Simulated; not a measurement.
# Where V_C puts its levels in the gap of MgB2C2 (Pnnm)

Aim: at which Fermi levels does V_C in MgB2C2 (Pnnm) change its charge? The model is a cell of 80 host atoms with 1 C taken out.

Calculated with an electronic-structure code; place-levels on PBEsol runs: charge-transition levels and formation energies with image-charge correction and potential alignment at the atomic sites.

## 1. Set-up

The cell holds 79 atoms: 16 Mg, 32 B and 31 C. Cell: a = 8.529 Å, b = 8.529 Å, c = 11.064 Å, α = 90.0°, β = 90.0°, γ = 65.6°. It derives from MgB2C2 (space group Pnnm). Nearest the centre at fractional (0.497, 0.282, 0.625): B45 at 1.57 Å, B71 at 1.59 Å, B52 at 1.59 Å, Mg44 at 2.33 Å, Mg63 at 2.33 Å, Mg42 at 2.39 Å, C77 at 2.72 Å, C57 at 2.72 Å.

Coordinates:

```xyz
79
Lattice="4.6170 7.1710 0.0000 -4.6170 7.1710 0.0000 0.0000 0.0000 11.0636" Properties=species:S:1:pos:R:3 pbc="T T T"
Mg   -2.3085    3.5855    1.3829
Mg    2.3085    3.5855    1.3829
Mg    0.0000    0.0000    0.0000
Mg    0.0000    7.1710    0.0000
B    -0.5350    5.2320    1.3829
B    -0.5350   12.4030    1.3829
B     0.5350    1.9390    1.3829
B     0.5350    9.1100    1.3829
B    -1.7735    8.8175    0.0000
B     2.8435    8.8175    0.0000
B    -2.8435    5.5245    0.0000
B     1.7735    5.5245    0.0000
C    -0.9958    1.5835    1.3829
C    -0.9958    8.7545    1.3829
C     0.9958    5.5875    1.3829
C     0.9958   12.7585    1.3829
C    -1.3128    5.1690    0.0000
C     3.3043    5.1690    0.0000
C    -3.3043    9.1730    0.0000
C     1.3128    9.1730    0.0000
Mg   -2.3085    3.5855    4.1488
Mg    2.3085    3.5855    4.1488
Mg    0.0000    0.0000    2.7659
Mg    0.0000    7.1710    2.7659
B    -0.5350    5.2320    4.1488
B    -0.5350   12.4030    4.1488
B     0.5350    1.9390    4.1488
B     0.5350    9.1100    4.1488
B    -1.7735    8.8175    2.7659
B     2.8435    8.8175    2.7659
B    -2.8435    5.5245    2.7659
B     1.7735    5.5245    2.7659
C    -0.9958    1.5835    4.1488
C    -0.9958    8.7545    4.1488
C     0.9958    5.5875    4.1488
C     0.9958   12.7585    4.1488
C    -1.3128    5.1690    2.7659
C     3.3043    5.1690    2.7659
C    -3.3043    9.1730    2.7659
C     1.3128    9.1730    2.7659
Mg   -2.3085    3.5855    6.9147
Mg    2.3085    3.5855    6.9147
Mg    0.0000    0.0000    5.5318
Mg    0.0000    7.1710    5.5318
B    -0.5350    5.2320    6.9147
B    -0.5350   12.4030    6.9147
B     0.5350    1.9390    6.9147
B     0.5350    9.1100    6.9147
B    -1.7735    8.8175    5.5318
B     2.8435    8.8175    5.5318
B    -2.8435    5.5245    5.5318
B     1.7735    5.5245    5.5318
C    -0.9958    1.5835    6.9147
C    -0.9958    8.7545    6.9147
C     0.9958   12.7585    6.9147
C    -1.3128    5.1690    5.5318
C     3.3043    5.1690    5.5318
C    -3.3043    9.1730    5.5318
C     1.3128    9.1730    5.5318
Mg   -2.3085    3.5855    9.6806
Mg    2.3085    3.5855    9.6806
Mg    0.0000    0.0000    8.2977
Mg    0.0000    7.1710    8.2977
B    -0.5350    5.2320    9.6806
B    -0.5350   12.4030    9.6806
B     0.5350    1.9390    9.6806
B     0.5350    9.1100    9.6806
B    -1.7735    8.8175    8.2977
B     2.8435    8.8175    8.2977
B    -2.8435    5.5245    8.2977
B     1.7735    5.5245    8.2977
C    -0.9958    1.5835    9.6806
C    -0.9958    8.7545    9.6806
C     0.9958    5.5875    9.6806
C     0.9958   12.7585    9.6806
C    -1.3128    5.1690    8.2977
C     3.3043    5.1690    8.2977
C    -3.3043    9.1730    8.2977
C     1.3128    9.1730    8.2977
```

Known beforehand: the electronic dielectric constant, (10.49, 6.47, 9.37), and the static one, (15.98, 10.31, 13.23), computed on the host (DFPT, PBEsol).

The cell's shortest repeat is 8.5 Å.

## 2. Charge states

A transition level is the Fermi level at which two charge states cost the same, so each charge needs its own total energy, at its own relaxed structure.

Each atom starts 0.05 Å or so off its site in a random direction: a symmetric start keeps its symmetry, and would miss off-centre moves and Jahn–Teller distortions. Forces are taken at the zone centre alone. The cell holds 1 electron fewer than the neutral one, with a uniform background that keeps it neutral on the whole. The electron count is odd, so at least one spin is unpaired; this run locks the moment at 1 μB.

One of the inputs; charge, spin and start change from state to state.

The input, qp1_M1.relax/input.yaml:

```yaml
crystal:
  lattice:
    - [4.61704896, 7.1710112, 0.0]
    - [-4.61704896, 7.1710112, 0.0]
    - [0.0, 0.0, 2.76589616]
  atoms:
    - { symbol: Mg, position: [0.0, 0.5, 0.5] }
    - { symbol: Mg, position: [0.5, 0.0, 0.5] }
    - { symbol: Mg, position: [0.0, 0.0, 0.0] }
    - { symbol: Mg, position: [0.5, 0.5, 0.0] }
    - { symbol: B, position: [0.30686491, 0.42274145, 0.5] }
    - { symbol: B, position: [0.80686491, 0.92274145, 0.5] }
    - { symbol: B, position: [0.19313509, 0.07725855, 0.5] }
    - { symbol: B, position: [0.69313509, 0.57725855, 0.5] }
    - { symbol: B, position: [0.42274145, 0.80686491, 0.0] }
    - { symbol: B, position: [0.92274145, 0.30686491, 0.0] }
    - { symbol: B, position: [0.07725855, 0.69313509, 0.0] }
    - { symbol: B, position: [0.57725855, 0.19313509, 0.0] }
    - { symbol: C, position: [0.00257364, 0.21824658, 0.5] }
    - { symbol: C, position: [0.50257364, 0.71824658, 0.5] }
    - { symbol: C, position: [0.49742636, 0.28175342, 0.5] }
    - { symbol: C, position: [0.99742636, 0.78175342, 0.5] }
    - { symbol: C, position: [0.21824658, 0.50257364, 0.0] }
    - { symbol: C, position: [0.71824658, 0.00257364, 0.0] }
    - { symbol: C, position: [0.28175342, 0.99742636, 0.0] }
    - { symbol: C, position: [0.78175342, 0.49742636, 0.0] }
  supercell: [1, 1, 4]
  defects: [{ vacancy: 54 }]
total_charge: 1
basis:
  ecutwfc: 420
  xc_grid: 2
hamiltonian:
  xc: pbesol
kpoints:
  mp_grid: { grid: [1, 1, 1] }
magnetization:
  spin_polarized: true
  initial_magnetization: 1
  spin_locking: { lock_magnetization: hard }
scf:
  occupations: { method: fixed }
  max_iter: 60
output:
  forces: true
  charged_corrections:
    epsilon: [10.49, 6.47, 9.37]
    static_epsilon: [15.98, 10.31, 13.23]
relax:
  f_tol: 0.02
  max_steps: 80
  random_displacement: { amplitude: 0.05, seed: 6867 }
checkpoint:
  write: "../qp1_M1.relax.run"
  compress: false
  write_wavefunctions: true
  write_every: 100000
```

Command:

```sh
> dft run input.yaml --threads 4 --pin off --max-ram 6594MiB --backend cpu --events-out ev --progress --plain --runs-dir out
```

Defect states can disperse in a cell of this size, so the energy is taken again at a 2×2×2 shifted mesh, on the relaxed structure.

The run of this state that the levels use, under PBEsol:

The input, qp1_M1.point/input.yaml:

```yaml
crystal:
  checkpoint: "../qp1_M1.relax.run"
  host: checkpoint
total_charge: 1
basis:
  ecutwfc: 420
  xc_grid: 2
hamiltonian:
  xc: pbesol
kpoints:
  mp_grid: { grid: [2, 2, 2], shift: [0.5, 0.5, 0.5] }
magnetization:
  spin_polarized: true
  initial_magnetization: 1
  spin_locking: { lock_magnetization: hard }
scf:
  occupations: { method: fermi_dirac, width: 0.01 }
  max_iter: 60
output:
  forces: true
  eigenvalues: true
  charged_corrections:
    epsilon: [10.49, 6.47, 9.37]
    static_epsilon: [15.98, 10.31, 13.23]
    defect_position: [0.497092, 0.282568, 0.625]
  eigenstates: { localisation: true }
  populations: true
  efg: {}
checkpoint:
  read: "../qp1_M1.relax.run"
  write: "../qp1_M1.point.run"
  compress: false
  write_wavefunctions: false
  write_every: 100000
```

Relaxations under PBEsol at the zone centre alone; times on 4 threads of Arm Neoverse V2, shared host:

```
charge  moment (μB)  occupations    outcome  steps  largest displacement against the far atoms (Å)  time
     0            0        fixed  converged      8                                            0.19  27 s
    +1            1        fixed  converged      7                                            0.17  47 s
    +2            0        fixed  converged     10                                            0.21  32 s
    +3            1        fixed  converged      8                                            0.22  51 s
    +4            0        fixed  converged     14                                            0.24  44 s
```

Single points under PBEsol at a 2×2×2 shifted mesh; times on 4 threads of Arm Neoverse V2, shared host:

```csv
charge,moment (μB),occupations,outcome,time
0,0,fermi-dirac,converged,57 s
+1,1,fermi-dirac,converged,2.2 min
+2,0,fermi-dirac,converged,62 s
+3,1,fermi-dirac,converged,2.3 min
+4,0,fermi-dirac,converged,59 s
```

Distances (Å) from the ideal centre to the nearest atoms after relaxation with PBEsol:

| charge | moment (μB) | 1. | 2. | 3. | 4. | 5. | 6. |
| --- | --- | --- | --- | --- | --- | --- | --- |
| 0 | 0 | B 1.45 | B 1.67 | B 1.69 | Mg 2.24 | Mg 2.34 | Mg 2.35 |
| +1 | 1 | B 1.56 | B 1.75 | B 1.75 | Mg 2.27 | Mg 2.34 | Mg 2.34 |
| +2 | 0 | B 1.67 | B 1.79 | B 1.79 | Mg 2.34 | Mg 2.34 | Mg 2.38 |
| +3 | 1 | B 1.67 | B 1.79 | B 1.80 | Mg 2.32 | Mg 2.33 | Mg 2.35 |
| +4 | 0 | B 1.68 | B 1.81 | B 1.82 | Mg 2.33 | Mg 2.33 | Mg 2.38 |

(Part 1 of 2 ends here.)

[Logs are printed without paths, hosts, clocks, repeated set-up lines and the standing remarks that a program may print on its own settings, such as how far it seeks lower states.]

[Hosts, paths, dates, database ids (printed as entryN), source tags and the programs' standing remarks are cut or masked in the printed files.]

[Where a table of states has a column of steps, it counts the stored structures, which are thinned; the runs took as many ionic steps or more.]

[A defect's name tells the site on which it was built; relaxed atoms can leave that site.]

[For some hosts the program warned that the k-mesh of the response run may be too coarse for force constants and the static dielectric constant; such warnings are not shown here.]
